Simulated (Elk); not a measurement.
**Electronic structure of magnetic KNiF3**

How do the spin channels of KNiF3 fill?

Method: PBE with U = 6.00 eV on Ni d; all-electron APW+lo, Dirac cores, scalar-relativistic bands, in Elk 11.2.3 (patched build).

The database entry behind the starting cell differs from later determinations by our own check (about 0.35 % short), so it need not match the best structure at ambient conditions.

## (1) Starting point

The structure is cubic, space group Pm-3m (No. 221). The conventional cell has a = 4.000 Å, b = 4.000 Å, c = 4.000 Å, α = 90.00°, β = 90.00°, γ = 90.00°. K has 12 F at 2.83 Å nearest. Nearest to Ni lie 6 F at 2.00 Å. Nearest to F lie 2 Ni at 2.00 Å and 4 K at 2.83 Å. Farther neighbours and most contacts between anions are not listed.

## (2) The magnetic state

Bands and densities of states are read from a converged potential, so the magnetic state comes first.

This is the lowest of the starts that converged (ferro +).

Moments are seeded by fields in the spheres (the last three columns under atoms), set against the wanted direction and reduced each loop.

Contents of elk.in:

```
tasks
  0

xctype
  20

rgkmax
  7.0

nempty
  12

swidth
  0.001837

reducebf
  0.6

epsengy
  1e-05

maxscl
  100

lmaxi
  3

lmaxo
  10

lmaxapw
  10

spinpol
  .true.

sppath
  './'

avec
  7.55890449850 0.00000000000 0.00000000000
  0.00000000000 7.55890449850 0.00000000000
  0.00000000000 0.00000000000 7.55890449850

atoms
  3
  'K.in'
  1
  0.0000000000 0.0000000000 0.0000000000   0.000000 0.000000 0.000000
  'Ni.in'
  1
  0.5000000000 0.5000000000 0.5000000000   0.000000 0.000000 -0.200000
  'F.in'
  3
  0.5000000000 0.5000000000 0.0000000000   0.000000 0.000000 0.000000
  0.0000000000 0.5000000000 0.5000000000   0.000000 0.000000 0.000000
  0.5000000000 0.0000000000 0.5000000000   0.000000 0.000000 0.000000

ngridk
  6 6 6

dft+u
  1 1
  2 2 0.220496 0.000000
```

Command:

```bash
> OMP_NUM_THREADS=4 elk
```

Numbers of over 12 decimals in the logs are rounded to 6 here.

The program printed:

```text
Warning(gndstate): core states of species 2 leak from the muffin-tin :   0.1887806501E-02

--- INFO.OUT ---
┌─────────────────────────┐
│ Elk code version 11.2.3 │
└─────────────────────────┘

All units are atomic (Hartree, Bohr, etc.)

┌─────────────────────────────────────────────────┐
│ Ground-state run starting from atomic densities │
└─────────────────────────────────────────────────┘

Lattice vectors :
   7.558904498       0.000000000       0.000000000
   0.000000000       7.558904498       0.000000000
   0.000000000       0.000000000       7.558904498

Species : 1 (K)
 parameters loaded from : K.in
 name : potassium
 nuclear charge    :   -19.00000000
 electronic charge :    19.00000000
 atomic mass :    71271.84090
 muffin-tin radius :    2.400000000
 number of radial points in muffin-tin :    993
 inner part over the whole radius :   0.9891652203E-02
 number on inner part of muffin-tin    :    697
 approximate nuclear radius :   0.6514746337E-04
 number of mesh points to nuclear radius :    319
 atomic positions (lattice), magnetic fields (Cartesian) :
  1 :   0.00000000  0.00000000  0.00000000    0.00000000  0.00000000  0.00000000

Species : 2 (Ni)
 parameters loaded from : Ni.in
 name : nickel
 nuclear charge    :   -28.00000000
 electronic charge :    28.00000000
 atomic mass :    106991.5231
 muffin-tin radius :    2.034246681
 number of radial points in muffin-tin :    993
 inner part over the whole radius :   0.9962209197E-02
 number on inner part of muffin-tin    :    698
 approximate nuclear radius :   0.7325707712E-04
 number of mesh points to nuclear radius :    338
 atomic positions (lattice), magnetic fields (Cartesian) :
  1 :   0.50000000  0.50000000  0.50000000    0.00000000  0.00000000 -0.20000000

Species : 3 (F)
 parameters loaded from : F.in
 name : fluorine
 nuclear charge    :   -9.000000000
 electronic charge :    9.000000000
 atomic mass :    34631.97045
 muffin-tin radius :    1.695205568
 number of radial points in muffin-tin :    593
 inner part over the whole radius :   0.9961839922E-02
 number on inner part of muffin-tin    :    408
 approximate nuclear radius :   0.5278478738E-04
 number of mesh points to nuclear radius :    176
 atomic positions (lattice), magnetic fields (Cartesian) :
  1 :   0.50000000  0.50000000  0.00000000    0.00000000  0.00000000  0.00000000
  2 :   0.00000000  0.50000000  0.50000000    0.00000000  0.00000000  0.00000000
  3 :   0.50000000  0.00000000  0.50000000    0.00000000  0.00000000  0.00000000

Total number of atoms per unit cell :    5
Total muffin-tin volume :    154.3849234
 ratio of muffin-tin to unit cell volume :   0.3574607082

Spin treatment :
 spin-polarised
 global magnetic field (Cartesian) :    0.000000000       0.000000000       0.000000000
 collinear magnetisation in z-direction

Number of Bravais lattice symmetries :   48
Number of crystal symmetries         :   48
Crystal has inversion symmetry
Real symmetric eigensolver will be used

k-point grid :      6     6     6
k-point offset :    0.000000000       0.000000000       0.000000000
k-point set is reduced with full crystal symmetry group
Total number of k-points :       20

Muffin-tin radius times maximum |G+k| :    7.000000000
 using average radius
Maximum |G+k| for APW functions       :    3.676523348
Maximum (1/2)|G+k|²                   :    6.758411962
Maximum |G| for potential and density :    12.00000000
Constant for pseudocharge density :    7
 order of it for each species :   14  14  14
 order of it for pair densities of each species (exact exchange by exxq0 0: 18) :   14  11   7
Radial integration step length :    1

G-vector grid sizes :     30    30    30
Number of G-vectors :    12557

Maximum angular momentum used for
 APW functions            :   10
 outer part of muffin-tin :   10
 inner part of muffin-tin :    3

Number of empty states         :     60
Total number of valence states :    168
Total number of core states    :     28

Third-order local-orbitals added for an l without core states : T
Total number of local-orbitals :     63

Exchange-correlation functional :     20     0     0
 Perdew-Burke-Ernzerhof, Phys. Rev. Lett. 77, 3865 (1996)
 gradient requirement :    1
 generalised gradient approximation (GGA)

DFT+U calculation
 fully localised limit (FLL)
 see Phys. Rev. B 52, R5467 (1995)
 species : 2 (Ni), l = 2, U =   0.22049600, J =   0.00000000

Smearing type :    3
 Fermi-Dirac
Smearing width :   0.1837000000E-02
Effective electronic temperature (K) :    580.0787206

Mixing type :    3
 Broyden mixing, J. Phys. A: Math. Gen. 17, L317 (1984)

Kohn-Sham potential initialised from atomic data

┌──────────────────────────────┐
│ Self-consistent loop started │
└──────────────────────────────┘

┌─────────────────┐
│ Loop number : 1 │
└─────────────────┘

Energies :
 Fermi                       :     0.81584925830308E-02
 sum of occupied eigenvalues :     -1384.0607664179
 electron kinetic            :      2454.1119454315
 core electron kinetic       :      2181.6409313165
 Coulomb                     :     -4748.7041735250
 Coulomb potential           :     -3660.5811458678
 nuclear-nuclear             :     -384.79460016767
 electron-nuclear            :     -5078.4967201646
 Hartree                     :      714.58714680728
 Madelung                    :     -2918.4136005911
 xc potential                :     -177.47639289502
 xc effective B-field        :    -0.109582
 external B-field            :      0.000000
 exchange                    :     -125.77945241079
 correlation                 :     -3.012851
 DFT+U                       :     0.751876
 electron entropic           :    -0.11847023545524E-02
 total energy                :     -2422.6338401944
 (external B-field energy excluded from total)

Density of states at Fermi energy :    107.9356929
 (states/Hartree/unit cell)

Estimated indirect band gap :   0.1234108667E-02
 from k-point 5 to k-point 10
Estimated direct band gap   :   0.2348136267E-02
 at k-point 19

Charges :
 core                        :    28.00000000
 valence                     :    46.00000000
 interstitial                :    4.479865840
 muffin-tins (core leakage)
  species : 1 (K)
   atom 1                    :    17.54644385     ( -0.1022834670E-06)
  species : 2 (Ni)
   atom 1                    :    26.01252494     (  0.1870230425E-02)
  species : 3 (F)
   atom 1                    :    8.653721787     ( -0.2804564714E-06)
   atom 2                    :    8.653721787     ( -0.2804564714E-06)
   atom 3                    :    8.653721787     ( -0.2804564714E-06)
 total in muffin-tins        :    69.52013416
 total calculated charge     :    73.99813486
 total charge                :    74.00000000
 error                       :   0.1865140776E-02

Moments :
 interstitial                :  -0.3730303002E-02
 muffin-tins
  species : 1 (K)
   atom 1                    :  -0.5089556930E-03
  species : 2 (Ni)
   atom 1                    :    1.858732950
  species : 3 (F)
   atom 1                    :   0.4850236015E-01
   atom 2                    :   0.4850236015E-01
   atom 3                    :   0.4850236015E-01
 total in muffin-tins        :    2.003731074
 total moment                :    2.000000771

[... earlier loops left out ...]

┌──────────────────┐
│ Loop number : 21 │
└──────────────────┘

Energies :
 Fermi                       :     0.88727257753219E-01
 sum of occupied eigenvalues :     -1374.6084350678
 electron kinetic            :      2450.5125442758
 core electron kinetic       :      2181.2348705278
 Coulomb                     :     -4745.6113884290
 Coulomb potential           :     -3658.8379677323
 nuclear-nuclear             :     -384.79460016767
 electron-nuclear            :     -5073.9240798543
 Hartree                     :      713.10729159301
 Madelung                    :     -2916.1924045628
 xc potential                :     -166.15660991190
 xc effective B-field        :    -0.126402
 external B-field            :      0.000000
 exchange                    :     -125.39157720189
 correlation                 :     -3.012651
 DFT+U                       :     0.800363
 electron entropic           :    -0.39704663173360E-11
 total energy                :     -2422.7027101566
 (external B-field energy excluded from total)

Density of states at Fermi energy :   0.5463557783E-07
 (states/Hartree/unit cell)

Estimated indirect band gap :   0.1688211935
 from k-point 19 to k-point 1
Estimated direct band gap   :   0.1756183470
 at k-point 10

Charges :
 core                        :    28.00000000
 valence                     :    46.00000000
 interstitial                :    4.764202267
 muffin-tins (core leakage)
  species : 1 (K)
   atom 1                    :    17.61764403     ( -0.1013949795E-06)
  species : 2 (Ni)
   atom 1                    :    26.13994500     (  0.1887806501E-02)
  species : 3 (F)
   atom 1                    :    8.492736235     ( -0.2803914469E-06)
   atom 2                    :    8.492736235     ( -0.2803914469E-06)
   atom 3                    :    8.492736235     ( -0.2803914469E-06)
 total in muffin-tins        :    69.23579773
 total calculated charge     :    73.99811629
 total charge                :    74.00000000
 error                       :   0.1883710127E-02

Moments :
 interstitial                :   0.2301073377E-01
 muffin-tins
  species : 1 (K)
   atom 1                    :  -0.3502146075E-03
  species : 2 (Ni)
   atom 1                    :    1.840387977
  species : 3 (F)
   atom 1                    :   0.4565083503E-01
   atom 2                    :   0.4565083503E-01
   atom 3                    :   0.4565083503E-01
 total in muffin-tins        :    1.976990268
 total moment                :    2.000001002

┌──────────────────────────────┐
│ Self-consistent loop stopped │
└──────────────────────────────┘

Warning : core states of species 2 leak from the muffin-tin :   0.1887806501E-02

Wrote STATE.OUT
```

The job ended after 4.9 min (4 threads of Arm Neoverse V2, shared host; peak memory 0.6 GiB; 19 min of CPU time).

Spin moment in the muffin-tin sphere by atom:

```csv
atom,spin moment in the muffin-tin sphere (μB)
K1,0.00
Ni2,1.84
F3,0.05
F4,0.05
F5,0.05
```

Numbers from this step:

```
density of states at the Fermi level : 2.01e-9 states/eV/cell
moment between the spheres           : 0.02301 μB
magnetization                        : 2.000 μB
final state                          : ferromagnetic
```

## (3) Levels along a path and on the mesh

The potential is kept. Point names follow a standard table for this cell's lattice and can differ from other conventions. The density of states is interpolated from the levels on the mesh (so its value at the Fermi level can differ from the smeared one of the ground-state run), and the bands are solved anew along a path of special points.

elk.in, as its differences from that of step 2:

```diff
@@ -1,3 +1,7 @@
 tasks
-  0
+  10
+  20
+  15
+  33
+  73
 
@@ -51,3 +55,3 @@
   1
-  0.5000000000 0.5000000000 0.5000000000   0.000000 0.000000 -0.200000
+  0.5000000000 0.5000000000 0.5000000000   0.000000 0.000000 -0.000200
   'F.in'
@@ -64 +68,22 @@
   2 2 0.220496 0.000000
+
+wplot
+  300 60 1
+  -0.35000 0.25000
+
+plot1d
+  7 84
+  0.00000000 0.00000000 0.00000000
+  0.00000000 0.50000000 0.00000000
+  0.50000000 0.50000000 0.00000000
+  0.00000000 0.00000000 0.00000000
+  0.50000000 0.50000000 0.50000000
+  0.00000000 0.50000000 0.00000000
+  0.50000000 0.50000000 0.50000000
+
+plot3d
+  0 0 0
+  1 0 0
+  0 1 0
+  0 0 1
+  20 20 20
```

Command:

```bash
> OMP_NUM_THREADS=4 elk
```

The program printed:

```text
┌─────────────────────────────────┐
│ Elk code version 11.2.3 started │
└─────────────────────────────────┘

Info(readinput): the functional depends on the density's gradient
 muffin-tin radial points multiplied by    2.00000
 (not where nrmtscf is given)

┌───────────────────┐
│ Current task : 10 │
└───────────────────┘
Info(checkmt): changed muffin-tin radius of species 2 (Ni) from   2.4000 to   2.0342
Info(checkmt): changed muffin-tin radius of species 3 (F) from   2.0000 to   1.6952

Info(writedos):
 Total density of states written to TDOS.OUT

 Partial density of states written to PDOS_Sss_Aaaaa.OUT
 for all species and atoms

 Spin-quantisation axis :    0.000000000       0.000000000       1.000000000

 Eigenvalues of a random matrix symmetrised with the site
 symmetries in the Yₗₘ basis written to ELMIREP.OUT for all
 species and atoms. Degenerate eigenvalues correspond to
 irreducible representations of each site symmetry group

 Interstitial density of states written to IDOS.OUT

 Fermi energy is at zero in plots

 DOS units are states/Hartree/unit cell

┌───────────────────┐
│ Current task : 20 │
└───────────────────┘

Info(bandstr):
 Band structure plot written to BAND.OUT

 Fermi energy is at zero in plot

 Vertex location lines written to BANDLINES.OUT

┌───────────────────┐
│ Current task : 15 │
└───────────────────┘

Info(writelsj):
 muffin-tin L, S and J expectation values written to LSJ.OUT

┌───────────────────┐
│ Current task : 33 │
└───────────────────┘

Info(rhoplot): 3D density plot written to RHO3D.OUT

┌───────────────────┐
│ Current task : 73 │
└───────────────────┘

Info(vecplot):
 3D magnetisation density written to MAG3D.OUT

┌──────────────────┐
│ Elk code stopped │
└──────────────────┘
```

Wall time 1.8 min (4 threads); peak memory 1.1 GiB.

The electronic bands at the labelled points (eV, zero at the Fermi level; # counts the bands kept):

```csv
point,up #11,up #12,up #13,up #14,down #7,down #10,down #11,down #12
Γ,-3.14,-2.92,-2.92,-2.92,-3.03,-2.85,-2.85,-2.85
0.55 of the way,-3.07,-2.89,-2.67,-2.67,-3.23,-2.99,-2.18,-2.18
X,-3.10,-2.67,-2.49,-2.49,-3.32,-3.02,-1.92,-1.92
0.45 of the way,-2.82,-2.53,-2.51,-1.81,-3.52,-2.33,-1.93,-1.92
M,-2.56,-2.56,-2.55,-1.03,-3.36,-1.95,-1.95,-1.87
halfway,-2.85,-2.77,-2.73,-2.14,-3.39,-2.25,-2.25,-2.16
Γ,-3.14,-2.92,-2.92,-2.92,-3.03,-2.85,-2.85,-2.85
halfway,-2.79,-2.79,-2.16,-2.16,-2.89,-2.22,-2.10,-2.10
R,-2.51,-2.51,-1.02,-1.02,-2.48,-1.77,-1.77,-1.77
halfway,-2.58,-2.50,-2.24,-1.56,-2.92,-2.12,-1.93,-1.88
X,-3.10,-2.67,-2.49,-2.49,-3.32,-3.02,-1.92,-1.92
0.53 of the way,-2.59,-2.50,-2.13,-1.49,-2.87,-2.08,-1.93,-1.87
R,-2.51,-2.51,-1.02,-1.02,-2.48,-1.77,-1.77,-1.77
```

The density of states has structure finer than the step of the table below, so its rows give means over 1 eV, whole bins alone (the curve runs from -9.52 to 6.75 eV). Peaks (eV: height): up -7.2: 2.83, -5.0: 4.28, -2.6: 10.4; down -4.8: 5.93, -3.0: 6.49, -2.0: 8.30, 3.8: 2.22; K1 p up -5.2: 0.044, -3.3: 0.0311, -2.6: 0.037; K1 p down -4.8: 0.073, -3.1: 0.0313, -2.0: 0.0202; Ni2 d up -7.2: 1.49, -5.0: 2.23, -4.1: 1.03, -2.6: 3.23.

Table of density of states by energy, zero at the Fermi level; means over each step; 7 of 8 lines; values in states/eV/cell:

```csv
energy (eV),up,down,K1 p up,K1 p down,Ni2 d up,Ni2 d down,F3 p up
-8,0,0,0,0,0,0,0
-7,1.54,0.0650,0.00166,0,0.741,1.5e-4,0.188
-6,1.10,0.781,0.00308,7.5e-4,0.324,0.0155,0.170
-5,3.00,2.98,0.0282,0.0318,1.37,0.433,0.367
-4,1.44,2.12,0.00696,0.0115,0.642,0.589,0.188
-3,5.51,3.25,0.0248,0.0150,1.21,0.254,1.17
-2,1.12,2.80,0.00229,0.00674,0.368,1.67,0.212
-1,0.295,0,1.5e-6,0,0.115,0,0.0556
0,0,0,0,0,0,0,0
1,0,0,0,0,0,0,0
2,0,0,0,0,0,0,0
3,0,0.00164,0,0,0,0.00152,0
4,0.00604,1.40,1.9e-5,7.4e-4,0,1.22,5.8e-5
5,0.0901,0.669,8.8e-4,7.8e-4,8.8e-5,0.505,0.00220
6,0.201,0.153,0.00353,0.00232,6.5e-4,0.00515,0.00803
```

## (4) Outcome

- state: ferromagnetic
- largest moment: 1.84 μB

**Reading.** Right at the Fermi level (the table gives means over its steps) the density of states is 0 states/eV a cell for spin up and 0 for spin down: a gap in both channels. Within the window shown, the centres of the Ni2 d states of the two spins lie 4.1 eV apart, a rough measure of the splitting of the spins, to which the U adds. The state is the lowest of the starts that converged; no opposed start was among them. These are Kohn–Sham levels without spin–orbit coupling.

[Logs and program files are shortened in this print: banners, set-up blocks, solver, clock and traceback lines can be left out without a mark of their own.]

[Logs are printed without paths, hosts, clocks, repeated set-up lines and the standing remarks that a program may print on its own settings, such as how far it seeks lower states.]

[Hosts, paths, dates, database ids (printed as entryN), source tags and the programs' standing remarks are cut or masked in the printed files.]

[Where a cell is said to come from a database of computed structures, the database is the Materials Project.]
